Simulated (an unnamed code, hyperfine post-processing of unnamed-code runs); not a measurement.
# 7Li NMR of paramagnetic Li2MnSiO4, part 2 of 2

How far does Mn shift the 7Li, 29Si and 17O resonances of Li2MnSiO4 at 320 K?

DFT, r2SCAN, plane-wave PAW, default files, collinear spin, scalar-relativistic.

So far. Step 2 (The ferromagnetic state): Spin density in the ab plane at fractional z = 0.000, with atoms of Mn and Si within 0.2 Å of it.

**3. Reversing single moments (continued)**

The parallel state has -14474.9427 eV at zero smearing. Each flip reverses one ion with all its periodic images. It gives an energy and, by half the change of the contact field, the share of that set of ions in each shift at 320 K (ppm; atoms of one site can get unlike shares):

```tsv
atom reversed	energy (eV)	change (meV)	Li	Si	O
Mn1	-14474.9536	-10.9	-331 / -121	6240	1250 / 1930 / 15300 / 16000
```

In mean-field theory Θ = ΔE (S + 1) / (6 S k_B): Θ = -29 K. Couplings between an ion and its own images are missing, and in this cell images lie no farther than 1.2 times the shortest distance between magnetic ions, so couplings that may matter are lost and this Θ is not relied on. Θ = 0 is used for the shifts.

**4. The ladder of functionals**

Spin transfer to the ligands hangs on how far the functional delocalises the open shell, so other levels show how much the fields depend on it.

Contact fields (T) with all moments parallel; times on 4 threads of Intel Xeon 6975P-C (Granite Rapids), shared host. Each level takes the cutoff that its files ask for.

```tsv
level	moment (μB)	time	Li	Si	O
r2SCAN	10.00	38 s	-0.0924	2.55	3.53
PBEsol	10.00	16 s	-0.0223	2.85	2.82
PBEsol +U Mn 3 eV	10.00	13 s	-0.0250	2.42	2.19
```

**5. Scaling to the paramagnet**

The shift is δ = B · g μB (S + 1) / (3 k_B (T − Θ)) with g = 2; at 320 K and Θ = 0 K one tesla gives 4898 ppm. The anisotropy is a sum over point dipoles on the Mn ions, scaled alike; on atoms bound to Mn, spin in their own p shell adds an anisotropy that this leaves out.

```tsv
site	nucleus	δ_iso (ppm)	with the calculated Θ	reduced anisotropy (ppm)	asymmetry
Li	7Li	-453	-414	962	0.00
Si	29Si	12500	11400	-1670	0.00
O	17O	17300	15800	4500	0.14
```

The reduced anisotropy is δ_zz − δ_iso, with zz the principal value farthest from δ_iso. The Weiss constant adds its own doubt: exchange couplings from semilocal functionals can miss even their sign, and a Θ lower by 100 K would lower every shift by 24 %.

7Li MAS at 9.4 T (155.6 MHz), 30 kHz, 320 K; contact and dipolar shift alone, no orbital or quadrupolar part; lines under 1.5 % of the strongest are left out. NMR lines, with heights relative to the strongest:

```tsv
position (ppm)	label	intensity
-1224.0	Li -4	4.0
-1031.2	Li -3	23
-838.3	Li -2	96
-645.5	Li -1	100
-452.6	Li centre	52
-259.7	Li +1	11
-66.9	Li +2	56
126.0	Li +3	34
318.8	Li +4	24
511.7	Li +5	8.4
704.6	Li +6	2.7
```

29Si MAS at 9.4 T (79.6 MHz), 30 kHz, 320 K; contact and dipolar shift alone, no orbital or quadrupolar part; lines under 1.5 % of the strongest are left out. Lines of the NMR spectrum (strongest = 100):

```tsv
position (ppm)	label	intensity
10598.6	Si -5	3.9
10975.6	Si -4	14
11352.6	Si -3	25
11729.6	Si -2	51
12106.6	Si -1	14
12483.6	Si centre	47
12860.6	Si +1	100
13237.6	Si +2	64
13614.6	Si +3	11
13991.6	Si +4	2.0
```

**6. A run that failed**

One trial run was spoilt on purpose (a U on a shell that isn't there).

input.yaml

```yaml
crystal:
  lattice:
    - [9.027464, 0.0, 0.0]
    - [0.0, 4.513732, 0.0]
    - [-2.256866, -2.256866, 4.280301]
  atoms:
    - { symbol: Mn, position: [0.25, 0.4999998741, 0.0], spin: 5.0 }
    - { symbol: Mn, position: [0.75, 0.4999998741, 0.0], spin: 5.0 }
    - { symbol: Si, position: [0.0, -3.44e-08, 0.0] }
    - { symbol: Si, position: [0.5, -3.44e-08, 0.0] }
    - { symbol: O, position: [0.3388601815, 0.6777204375, 0.7767727657] }
    - { symbol: O, position: [0.8388601815, 0.6777204375, 0.7767727657] }
    - { symbol: O, position: [0.0495261255, 0.0990522686, 0.7767727292] }
    - { symbol: O, position: [0.5495261255, 0.0990522686, 0.7767727292] }
    - { symbol: O, position: [0.1611398185, 0.9009476718, 0.2232272343] }
    - { symbol: O, position: [0.6611398185, 0.9009476718, 0.2232272343] }
    - { symbol: O, position: [0.4504738745, 0.3222795395, 0.2232272708] }
    - { symbol: O, position: [0.9504738745, 0.3222795395, 0.2232272708] }
    - { symbol: Li, position: [0.1250000389, 0.7500001363, 0.5000000297] }
    - { symbol: Li, position: [0.6250000389, 0.7500001363, 0.5000000297] }
    - { symbol: Li, position: [0.3749999611, 0.2500001066, 0.4999999703] }
    - { symbol: Li, position: [0.8749999611, 0.2500001066, 0.4999999703] }
magnetization:
  spin_polarized: true
kpoints:
  mp_grid: { grid: [3, 6, 6] }
scf:
  lower_state_search: "off"
  occupations: { method: fermi_dirac, width: 0.02 }
  max_iter: 50
hamiltonian:
  xc: r2scan
  hubbard: { sites: [{ species: Si, l: f, u_eff: 30.0 }] }
output:
  efg:
    contact_densities: true
    quadrupole_moments_barn: { Mn: 0.33, O: -0.02558, Li: -0.0401 }
  forces: true
```

On the command line:

```bash
$ dft run input.yaml --threads 4 --pin off --max-ram 8192MiB --backend cpu --events-out ev --progress --plain --runs-dir out
```

The program printed:

```text
Error: inconsistent input (hamiltonian.hubbard.sites[].l, hamiltonian.hubbard.sites[].shell): the file of Si doesn't list 4f, and it can't be added: PBE doesn't bind the shell 4f of the free atom, whose level lies at +1.08 eV. Type an atom or ion with it (hamiltonian.pseudopotentials.projection_atoms), take another file or name another shell
```

Run time: 0.1 s. Hardware: 4 threads of Intel Xeon 6975P-C (Granite Rapids), shared host; peak memory 0.11 GiB.

The program refused it. It gives no fields.

**7. Summary of results**

```
spin of Mn                                   : 2.50
Weiss constant, mean field (rough, not used) : -29 K
7Li contact shift at 320 K, Θ = 0 K          : -453 ppm
29Si contact shift at 320 K, Θ = 0 K         : 12500 ppm
17O contact shift at 320 K, Θ = 0 K          : 17300 ppm
```

In words: At 320 K the Mn moments shift 7Li on Li by -453 ppm, 29Si on Si by 12500 ppm and 17O on O by 17300 ppm, scaled with a pure Curie law. No measured Weiss constant is at hand, and the one from single flips is too rough to scale with, so the shifts are given for a pure Curie law; each 30 K of Θ would move them by about 9 %. The flip reverses only 2 of the 4 nearest couplings; if all are alike and farther ones are small, Θ would be near -59 K, and at 320 K every shift would be 0.84 times the value at Θ = 0. The calculated Θ of -29 K would multiply them by 0.92. Over the levels shown that keep the moment, the field at Li runs from -0.0924 T (r2SCAN) to -0.0223 T (PBEsol). 1 further run of this session (trial settings, or flips that did not finish) is not shown. The shift of Li is negative: the spin density at the nucleus is opposite to the Mn moments, the mark of spin polarisation outweighing delocalisation. All this holds only well above the ordering temperature and the strongest exchange, neither of which is computed. The orbital (chemical) shift and the pseudocontact shift from g anisotropy are not included. For anions bound to the magnetic ion the point-dipole anisotropy lacks the spin in their own p orbitals, and their lines are broad and relax fast. The dipole sum is for a spherical crystallite; bulk susceptibility, which broadens real lines, and quadrupolar couplings are left out.

[Logs are printed without paths, hosts, clocks, repeated set-up lines and the standing remarks that a program may print on its own settings, such as how far it seeks lower states.]

[Hosts, paths, dates, database ids (printed as entryN), source tags and the programs' standing remarks are cut or masked in the printed files.]
